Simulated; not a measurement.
# SnTe (Fm-3m): cost and accuracy of phonon frequencies

Aim: how much do the phonons of SnTe (Fm-3m) hang on the functional and the potentials, and what does each cost?

Main program and level: unnamed code; DFT PBEsol, scalar-relativistic, plane waves, PAW, in the first sound run; inputs show where later runs differ.

This is a report of a sequence of runs, with most program output left out.

The database entry behind the starting cell differs from later determinations by our own check (about 0.3 % short), so it need not match the best structure at ambient conditions.

**1. The starting structure**

Symmetry: Fm-3m, No. 225, cubic system. Conventional cell: a = 6.302 Å, b = 6.302 Å, c = 6.302 Å, α = 90.00°, β = 90.00°, γ = 90.00°. Nearest to Sn lie 6 Te at 3.15 Å. Te has 6 Sn at 3.15 Å nearest. Farther neighbours and most contacts between anions are not listed.

**2. Relaxation**

The cell and atoms are relaxed, since residual forces and stress would shift the frequencies.

input.yaml

```yaml
crystal:
  lattice:
    - [0.0, 3.15085, 3.15085]
    - [3.15085, 0.0, 3.15085]
    - [3.15085, 3.15085, 0.0]
  atoms:
    - { symbol: Sn, position: [0.0, 0.0, 0.0] }
    - { symbol: Te, position: [0.5, 0.5, 0.5] }
kpoints:
  mp_grid: { grid: [8, 8, 8] }
hamiltonian:
  xc: pbesol
scf:
  occupations: { method: gaussian, width: 0.01 }
output:
  forces: true
  stress: true
  eigenvalues: true
relax:
  adjacent_minimum: "off"
  f_tol: 0.005
  max_steps: 80
  cell: { stress_tol: 0.05 }
```

Started as:

```
$ dft run input.yaml --threads 4 --pin off --max-ram 16384MiB --backend cpu --events-out ev --progress --plain --runs-dir out
```

Run time: 3.2 s. Hardware: 4 threads of Arm Neoverse V1, shared host; peak memory 0.38 GiB; 11 s of CPU time.

Relaxation path:

```
step  energy less that of the first step (eV)  largest force component (eV/Å)  pressure (GPa)  volume (Å³)
   1                                   0.0000                          0.0000           -0.30        62.56
   2                                  -0.0004                          0.0000            0.11        62.02
   3                                  -0.0004                          0.0000            0.00        62.17
  4*                                  -0.0004                          0.0000            0.00        62.17
```

Relaxation steps marked * repeat the geometry before them on a plane-wave basis chosen anew for their cell, so energy and pressure can jump there.

Forces are held to the 48 operations that the run works with; a distortion that breaks them can't arise in this run.

```
conventional cell, symmetrised  before  after  change
                         a (Å)   6.302  6.288  -0.2 %
                         b (Å)   6.302  6.288  -0.2 %
                         c (Å)   6.302  6.288  -0.2 %
              volume (Å³/atom)   31.28  31.08  -0.6 %
```

The relaxed structure:

```xyz
2
Lattice="0.0000 3.1442 3.1442 3.1442 0.0000 3.1442 3.1442 3.1442 0.0000" Properties=species:S:1:pos:R:3 pbc="T T T"
Sn    0.0000    0.0000    0.0000
Te    3.1442    3.1442    3.1442
```

Numbers from this step:

```
pressure           : -0.001165 GPa
gap on the k-mesh  : 0.1599 eV
volume per atom    : 31.08 Å³
direct gap on mesh : 0.1599 eV
```

In this step the volume went from 31.28 to 31.08 Å³/atom.

**3. Tight relaxation**

Phonons need a cell at rest on their own settings, so the relaxation is repeated with tight tolerances on forces and stress on the k mesh and occupations of the first response run.

input.yaml, the sections that differ from step 2:

```yaml
crystal:
  lattice:
    - [0.0, 3.1442028973, 3.1442028973]
    - [3.1442028973, 0.0, 3.1442028973]
    - [3.1442028973, 3.1442028973, 0.0]
  atoms:
    - { symbol: Sn, position: [0.0, 0.0, 0.0] }
    - { symbol: Te, position: [0.5, 0.5, 0.5] }
relax:
  adjacent_minimum: "off"
  f_tol: 0.001
  max_steps: 60
  cell: { stress_tol: 0.01 }
# kpoints, hamiltonian, scf, output: as in step 2
```

The job ended after 2.4 s (4 threads; peak memory 0.38 GiB; 6.8 s of CPU time).

Little changed from the start: no atom moved by 0.005 Å and no cell edge by 0.1 %.

The forces vanish by symmetry and the pressure is -0.001 GPa, within the tolerances set. The cell now holds 31.08 Å³/atom.

**4. Phonons at this level, cutoff 420 eV, spin none**

Phonons at the base level, against which the other rungs are read.

Edit input.yaml of step 3 so:

```diff
@@ -15,9 +15,4 @@
 output:
-  forces: true
-  stress: true
   eigenvalues: true
-relax:
-  adjacent_minimum: "off"
-  f_tol: 0.001
-  max_steps: 60
-  cell: { stress_tol: 0.01 }
+phonons:
+  method: dfpt
```

It took 6.3 s on 4 threads; peak memory 0.55 GiB.

This step gave:

```yaml
sum_rule_residual_before_enforcement: 2.87e-4 eV/Å²
point_group: m-3m
highest_optical_mode_at_the_zone_centre_no_lo_to_term: -22.62 cm⁻¹
lowest_optical_zone_centre_mode: -22.62 cm⁻¹
```

Without the LO-TO term. Patterns of degenerate modes are one choice out of their space. Modes at Γ, with each element's share of the kinetic energy (negative means imaginary):

```
mode  frequency (cm⁻¹)  symmetry  Sn %  Te %
   1             -22.6       T1u    52    48
   2             -22.6       T1u    52    48
   3             -22.6       T1u    52    48
   4               0.0  acoustic    48    52
   5               0.0  acoustic    48    52
   6               0.0  acoustic    48    52
```

Displacements in mode 1 (-22.6 cm⁻¹), the largest set to 1:
```
Sn1  0.00  0.00  1.00
Te2  0.00  0.00 -0.93
```

Acoustic zeros apart, the lowest mode solved is imaginary, 22.6i cm⁻¹, so the energy falls along it.

**5. Relaxation at the next level, cutoff 420 eV, spin none**

LDA is the simplest rung. It overbinds, so a smaller cell is to be expected. The cell is relaxed at this level first, starting from the base cell; the level goes from PBEsol, PAW to LDA, PAW.

This step: DFT LDA, scalar-relativistic, plane waves, PAW.

input.yaml, the sections that differ from step 4:

```yaml
hamiltonian:
  xc: lda
output:
  forces: true
  stress: true
  eigenvalues: true
relax:
  adjacent_minimum: "off"
  f_tol: 0.001
  max_steps: 60
  cell: { stress_tol: 0.01 }
# crystal, kpoints, scf: as in step 4
# phonons: removed
```

It took 3.7 s on 4 threads; peak memory 0.37 GiB; 13 s of CPU time.

The steps of the relaxation:

```
step  energy less that of the first step (eV)  largest force component (eV/Å)  pressure (GPa)  volume (Å³)
   1                                   0.0000                          0.0000           -1.22        62.17
   2                                  -0.0054                          0.0000            0.55        59.99
   3                                  -0.0063                          0.0000           -0.02        60.65
   4                                  -0.0063                          0.0000            0.00        60.62
  5*                                  -0.0060                          0.0000            0.00        60.62
```

Relaxation steps marked * repeat the geometry before them on a plane-wave basis chosen anew for their cell, so energy and pressure can jump there.

Forces are held to the 48 operations that the run works with; a distortion that breaks them can't arise in this run.

```
conventional cell, symmetrised  before  after  change
                         a (Å)   6.288  6.236  -0.8 %
                         b (Å)   6.288  6.236  -0.8 %
                         c (Å)   6.288  6.236  -0.8 %
              volume (Å³/atom)   31.08  30.31  -2.5 %
```

The relaxed structure:

```
Sn Te
1.0
     0.00000    3.11796    3.11796
     3.11796    0.00000    3.11796
     3.11796    3.11796    0.00000
Sn Te
1 1
Direct
  0.00000 0.00000 0.00000
  0.50000 0.50000 0.50000
```

This step gave:

- pressure: -0.001414 GPa
- gap on the k-mesh: 0.1974 eV
- volume per atom: 30.31 Å³
- direct gap on mesh: 0.1974 eV

The volume is 30.31 Å³/atom, -2.5 % against the base level.

**6. Phonons at this level, cutoff 420 eV, spin none (run 2)**

Phonons at this level's own cell.

input.yaml, the sections that differ from step 5:

```yaml
crystal:
  lattice:
    - [0.0, 3.117957118, 3.117957118]
    - [3.117957118, 0.0, 3.117957118]
    - [3.117957118, 3.117957118, 0.0]
  atoms:
    - { symbol: Sn, position: [0.0, 0.0, 0.0] }
    - { symbol: Te, position: [0.5, 0.5, 0.5] }
output:
  eigenvalues: true
phonons:
  method: dfpt
# kpoints, hamiltonian, scf: as in step 5
# relax: removed
```

Elapsed: 6.6 s, on 4 threads; peak memory 0.52 GiB.

The highest optical mode at the zone centre (no LO-TO term) is -18.5 cm⁻¹, +4.1 cm⁻¹ against the base run, at a volume -2.5 % from the base.

**7. Relaxation at the next level, cutoff 420 eV, spin none (run 2)**

PBE is the common GGA; it tends to give cells a little large. The cell is relaxed at this level first, starting from the base cell; the level goes from PBEsol, PAW to PBE, PAW.

This step: DFT PBE, scalar-relativistic, plane waves, PAW.

input.yaml

```yaml
crystal:
  lattice:
    - [0.0, 3.1442028973, 3.1442028973]
    - [3.1442028973, 0.0, 3.1442028973]
    - [3.1442028973, 3.1442028973, 0.0]
  atoms:
    - { symbol: Sn, position: [0.0, 0.0, 0.0] }
    - { symbol: Te, position: [0.5, 0.5, 0.5] }
kpoints:
  mp_grid: { grid: [8, 8, 8] }
hamiltonian:
  xc: pbe
scf:
  occupations: { method: gaussian, width: 0.01 }
output:
  forces: true
  stress: true
  eigenvalues: true
  write_density: true
  write_potential: true
  elf: true
  volumetric_format: npy
relax:
  adjacent_minimum: "off"
  f_tol: 0.001
  max_steps: 60
  cell: { stress_tol: 0.01 }
```

Elapsed: 4 s, on 4 threads; peak memory 0.39 GiB; 14 s of CPU time.

The steps of the relaxation:

```
step  energy less that of the first step (eV)  largest force component (eV/Å)  pressure (GPa)  volume (Å³)
   1                                   0.0000                          0.0000            2.62        62.17
   2                                  -0.0257                          0.0000           -0.64        67.02
   3                                  -0.0280                          0.0000           -0.04        66.01
   4                                  -0.0280                          0.0000            0.00        65.93
  5*                                  -0.0287                          0.0000            0.00        65.93
```

Relaxation steps marked * repeat the geometry before them on a plane-wave basis chosen anew for their cell, so energy and pressure can jump there.

Forces are held to the 48 operations that the run works with; a distortion that breaks them can't arise in this run.

```
conventional cell, symmetrised  before  after  change
                         a (Å)   6.288  6.413  +2.0 %
                         b (Å)   6.288  6.413  +2.0 %
                         c (Å)   6.288  6.413  +2.0 %
              volume (Å³/atom)   31.08  32.97  +6.1 %
```

Final coordinates:

```xyz
2
Lattice="0.0000 3.2065 3.2065 3.2065 0.0000 3.2065 3.2065 3.2065 0.0000" Properties=species:S:1:pos:R:3 pbc="T T T"
Sn    0.0000    0.0000    0.0000
Te    3.2065    3.2065    3.2065
```

The volume is 32.97 Å³/atom, +6.1 % against the base level.

**8. Phonons at this level, cutoff 420 eV, spin none (run 3)**

input.yaml, the sections that differ from step 7:

```yaml
crystal:
  lattice:
    - [0.0, 3.2064656825, 3.2064656825]
    - [3.2064656825, 0.0, 3.2064656825]
    - [3.2064656825, 3.2064656825, 0.0]
  atoms:
    - { symbol: Sn, position: [0.0, 0.0, 0.0] }
    - { symbol: Te, position: [0.5, 0.5, 0.5] }
output:
  eigenvalues: true
phonons:
  method: dfpt
# kpoints, hamiltonian, scf: as in step 7
# relax: removed
```

Wall time 6.7 s (4 threads); peak memory 0.56 GiB.

Without the LO-TO term. Patterns of degenerate modes are one choice out of their space. The modes at Γ (shares of kinetic energy by element, %) (negative means imaginary):

```
mode  frequency (cm⁻¹)  symmetry  Sn %  Te %
   1             -67.4       T1u    52    48
   2             -67.4       T1u    52    48
   3             -67.4       T1u    52    48
   4               0.0  acoustic    48    52
   5               0.0  acoustic    48    52
   6               0.0  acoustic    48    52
```

The highest optical mode at the zone centre (no LO-TO term) is -67.4 cm⁻¹, -44.8 cm⁻¹ against the base run, at a volume +6.1 % from the base.

**9. Relaxation at the next level, cutoff 500 eV, spin none**

The meta-GGA r2SCAN uses the kinetic energy density and often gives cells nearer experiment than a GGA. The cell is relaxed at this level first, starting from the base cell; the level goes from PBEsol, PAW to r2SCAN, PAW, with a cutoff of 500 eV.

This step: DFT r2SCAN, scalar-relativistic, plane waves, PAW.

input.yaml

```yaml
crystal:
  lattice:
    - [0.0, 3.1442028973, 3.1442028973]
    - [3.1442028973, 0.0, 3.1442028973]
    - [3.1442028973, 3.1442028973, 0.0]
  atoms:
    - { symbol: Sn, position: [0.0, 0.0, 0.0] }
    - { symbol: Te, position: [0.5, 0.5, 0.5] }
kpoints:
  mp_grid: { grid: [8, 8, 8] }
hamiltonian:
  xc: r2scan
scf:
  occupations: { method: gaussian, width: 0.01 }
output:
  forces: true
  stress: true
  eigenvalues: true
relax:
  adjacent_minimum: "off"
  f_tol: 0.001
  max_steps: 60
  cell: { stress_tol: 0.01 }
```

The job ended after 9.1 s (4 threads; peak memory 0.59 GiB).

(Continued in part 2 of 2.)

[Logs are printed without paths, hosts, clocks, repeated set-up lines and the standing remarks that a program may print on its own settings, such as how far it seeks lower states.]

[Hosts, paths, dates, database ids (printed as entryN), source tags and the programs' standing remarks are cut or masked in the printed files.]
